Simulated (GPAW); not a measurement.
# AgCl (Chlorargyrite): what the settings do to the optical spectrum, part 2 of 2

Aim: to see which settings the spectrum of AgCl (Chlorargyrite) depends on, and what each costs. The cell comes from an older database entry, whose edges can differ from later determinations, mostly by under a per cent.

GPAW 26.7.0; DFT, PBE, plane-wave PAW (GPAW data sets), scalar-relativistic, RPA, optical limit.

So far. Step 6 (Scissors of 1.2 eV): ε∞ goes from 4.92 to 4.31 and the main peak goes from 4.74 to 5.94 eV, at about the same cost with the bands' step included (this step alone took 7.6 s, against 7.6 s).

The database entry behind the starting cell differs from later determinations by our own check (an axis about 1.4 % short against later determinations), so it need not match the best structure at ambient conditions.

### Step 7. Scissors of 1.6 eV (continued)

The Im ε has structure finer than the step of the table below, so its rows give means over 0.5 eV, whole bins alone (the curve runs from 0 to 14.0 eV). Peaks (eV: height): base run 4.75: 7.65, 6.39: 4.53, 8.64: 4.42; scissors of 1.6 eV 6.33: 7.63, 7.97: 4.50, 10.24: 4.44.

The runs together. The Im ε by photon energy; means over each step:

| photon energy (eV) | base run | scissors of 1.6 eV |
| --- | --- | --- |
| 0.5 | 0.0191 | 0.00801 |
| 1.0 | 0.0414 | 0.0166 |
| 1.5 | 0.0719 | 0.0266 |
| 2.0 | 0.123 | 0.0389 |
| 2.5 | 0.240 | 0.0556 |
| 3.0 | 0.952 | 0.0804 |
| 3.5 | 2.56 | 0.123 |
| 4.0 | 3.87 | 0.216 |
| 4.5 | 5.99 | 0.667 |
| 5.0 | 6.52 | 2.37 |
| 5.5 | 4.78 | 3.59 |
| 6.0 | 3.57 | 5.37 |
| 6.5 | 3.85 | 6.74 |
| 7.0 | 2.82 | 5.23 |
| 7.5 | 3.12 | 3.62 |
| 8.0 | 3.56 | 4.04 |
| 8.5 | 4.25 | 2.89 |
| 9.0 | 3.78 | 3.03 |
| 9.5 | 3.08 | 3.44 |
| 10.0 | 2.98 | 4.16 |
| 10.5 | 2.95 | 3.96 |
| 11.0 | 2.06 | 3.23 |
| 11.5 | 1.81 | 2.89 |
| 12.0 | 2.08 | 3.11 |
| 12.5 | 2.12 | 2.24 |
| 13.0 | 1.93 | 1.81 |
| 13.5 | 1.63 | 2.03 |

ε∞ goes from 4.92 to 4.15 and the main peak goes from 4.74 to 6.34 eV, at about the same cost with the bands' step included (this step alone took 7.6 s, against 7.6 s).

### Step 8. Scissors of 2 eV

Contents of df.py:

```python
from gpaw.response.df import DielectricFunction

df = DielectricFunction('full.gpw', frequencies={'type': 'nonlinear', 'domega0': 0.03, 'omega2': 8},
                        ecut=50,
                        eta=0.15,
                        nbands=44,
                        eshift=2.0,
                        txt='df.txt')
for direction in ['x']:
    df.get_dielectric_function(xc='RPA', direction=direction, filename=f'df_{direction}.csv')
```

On the command line:

```sh
OMP_NUM_THREADS=1 python df.py
```

Numbers of over 12 decimals in the logs are rounded to 6 here.

The log of the run:

```text
Using integrator: PointIntegrator
NonLinearFrequencyDescriptor(from 0.000 to 99.342 eV, 540 points)
Nonperiodic BCs:  [False False False]
Using integrator: PointIntegrator
NonLinearFrequencyDescriptor(from 0.000 to 99.342 eV, 540 points)
Nonperiodic BCs:  [False False False]

Calculating chi0 body with:
    Ground state adapter containing:
    Number of spins: 1
    Number of kpoints: 1331
    Number of irreducible kpoints: 56
    Number of completely occupied states: 12
    Number of partially occupied states: 12

    Linear response parametrization:
    q_c: [0.0, 0.0, 0.0]
[...]
Calculating chi0 optical extensions with:
    Ground state adapter containing:
    Number of spins: 1
    Number of kpoints: 1331
    Number of irreducible kpoints: 56
    Number of completely occupied states: 12
    Number of partially occupied states: 12

    Linear response parametrization:
    Number of frequency points: 540
    Planewave cutoff: 50.0
    Number of bands: 44
    Number of planewaves: 27
    Broadening (eta): 0.15
Integrating chi0 head and wings.

Symmetries of q_c:
    Direct symmetries (Uq -> q): 48
    Indirect symmetries (TUq -> q): 0
In total 48 allowed symmetries.

56 groups of equivalent kpoints. 95.792637% reduction.

Integral kind: spectral function wings
```

The job ended after 7.6 s (1 thread of Arm Neoverse V2, shared host; peak memory 0.24 GiB).

Numbers from this step:

* electronic dielectric constant ε∞, mean over x, y and z (by symmetry where fewer were run): 4.005
* main peak of Im epsilon, first axis: 6.742 eV

The Im ε has structure finer than the step of the table below, so its rows give means over 0.25 eV, whole bins alone (the curve runs from 0 to 14.0 eV). Peaks (eV: height): base run 4.746: 7.65, 6.387: 4.53, 8.641: 4.42; scissors of 2 eV 6.765: 7.58, 8.392: 4.54, 10.591: 4.44.

The runs together. Im ε against photon energy; means over each step:

| photon energy (eV) | base run | scissors of 2 eV |
| --- | --- | --- |
| 0.25 | 0.00935 | 0.00333 |
| 0.50 | 0.0190 | 0.00671 |
| 0.75 | 0.0295 | 0.0102 |
| 1.00 | 0.0412 | 0.0139 |
| 1.25 | 0.0548 | 0.0177 |
| 1.50 | 0.0713 | 0.0219 |
| 1.75 | 0.0924 | 0.0265 |
| 2.00 | 0.121 | 0.0317 |
| 2.25 | 0.163 | 0.0375 |
| 2.50 | 0.231 | 0.0442 |
| 2.75 | 0.374 | 0.0522 |
| 3.00 | 0.827 | 0.0617 |
| 3.25 | 1.89 | 0.0734 |
| 3.50 | 2.69 | 0.0883 |
| 3.75 | 2.91 | 0.108 |
| 4.00 | 4.14 | 0.135 |
| 4.25 | 4.56 | 0.176 |
| 4.50 | 5.89 | 0.244 |
| 4.75 | 7.23 | 0.384 |
| 5.00 | 6.29 | 0.835 |
| 5.25 | 6.06 | 1.90 |
| 5.50 | 4.58 | 2.69 |
| 5.75 | 3.83 | 2.92 |
| 6.00 | 3.43 | 4.14 |
| 6.25 | 4.09 | 4.57 |
| 6.50 | 4.02 | 5.91 |
| 6.75 | 2.93 | 7.22 |
| 7.00 | 2.88 | 6.31 |
| 7.25 | 2.78 | 6.06 |
| 7.50 | 3.21 | 4.60 |
| 7.75 | 3.29 | 3.84 |
| 8.00 | 3.53 | 3.45 |
| 8.25 | 3.94 | 4.10 |
| 8.50 | 4.30 | 4.03 |
| 8.75 | 4.24 | 2.95 |
| 9.00 | 3.73 | 2.88 |
| 9.25 | 3.40 | 2.80 |
| 9.50 | 3.09 | 3.21 |
| 9.75 | 2.78 | 3.30 |
| 10.00 | 2.94 | 3.54 |
| 10.25 | 3.30 | 3.95 |
| 10.50 | 2.95 | 4.31 |
| 10.75 | 2.51 | 4.26 |
| 11.00 | 2.03 | 3.75 |
| 11.25 | 1.81 | 3.42 |
| 11.50 | 1.79 | 3.11 |
| 11.75 | 1.92 | 2.80 |
| 12.00 | 2.08 | 2.95 |
| 12.25 | 2.21 | 3.31 |
| 12.50 | 2.15 | 2.97 |
| 12.75 | 1.93 | 2.53 |
| 13.00 | 1.93 | 2.05 |
| 13.25 | 1.91 | 1.83 |
| 13.50 | 1.59 | 1.81 |
| 13.75 | 1.47 | 1.93 |

ε∞ goes from 4.92 to 4.00 and the main peak goes from 4.74 to 6.74 eV, at about the same cost with the bands' step included (this step alone took 7.6 s, against 7.6 s).

### Step 9. Cost and result

Times include the step that made the bands; memory is that of the last step alone.

Times are for 1 thread of Arm Neoverse V2, shared host. Results by setting:

| no. | run | electronic dielectric constant ε∞, mean over x, y and z (by symmetry where fewer were run) | main peak of Im epsilon, first axis (eV) | time | memory (GiB) |
| --- | --- | --- | --- | --- | --- |
| 1 | dielectric function, RPA | 4.923 | 4.742 | 50 s | 0.24 |
| 2 | scissors of 0.4 eV | 4.689 | 5.141 | 50 s | 0.24 |
| 3 | scissors of 0.8 eV | 4.485 | 5.542 | 50 s | 0.24 |
| 4 | scissors of 1.2 eV | 4.306 | 5.941 | 50 s | 0.24 |
| 5 | scissors of 1.6 eV | 4.147 | 6.342 | 50 s | 0.24 |
| 6 | scissors of 2 eV | 4.005 | 6.742 | 50 s | 0.24 |

### Step 10. What came out

| Quantity | Value |
| --- | --- |
| electronic dielectric constant ε∞, mean over x, y and z (by symmetry where fewer were run) (RPA) | 4.92 |
| main peak of Im epsilon, first axis | 4.74 eV |

In words: ε∞ moves most in “scissors of 2 eV” (-19 %), “scissors of 1.6 eV” (-16 %) and “scissors of 1.2 eV” (-13 %). On the mesh the gap is 0.92 eV and the least direct gap 3.22 eV, so on this mesh the band edges lie at different points. Across the runs of step 9 the electronic dielectric constant ε∞, mean over x, y and z (by symmetry where fewer were run) runs from 4.00 (scissors of 2 eV) to 4.92 (dielectric function, RPA). Excitons and phonon-assisted transitions are missing; PBE gaps are as a rule too small, which pulls the onset down and ε∞ up. The sum runs over mesh points, so small or evenly spaced maxima can still be ripples of the mesh. In this version of GPAW the matrix elements of the optical limit are incomplete, which can lower ε − 1 by up to a tenth where first-row anions or d states rule, and shift it by more in d metals.

[Machine, clock and banner lines and Python warnings are left out of the logs.]

[Logs are printed without paths, hosts, clocks, repeated set-up lines and the standing remarks that a program may print on its own settings, such as how far it seeks lower states.]

[Hosts, paths, dates, database ids (printed as entryN), source tags and the programs' standing remarks are cut or masked in the printed files.]
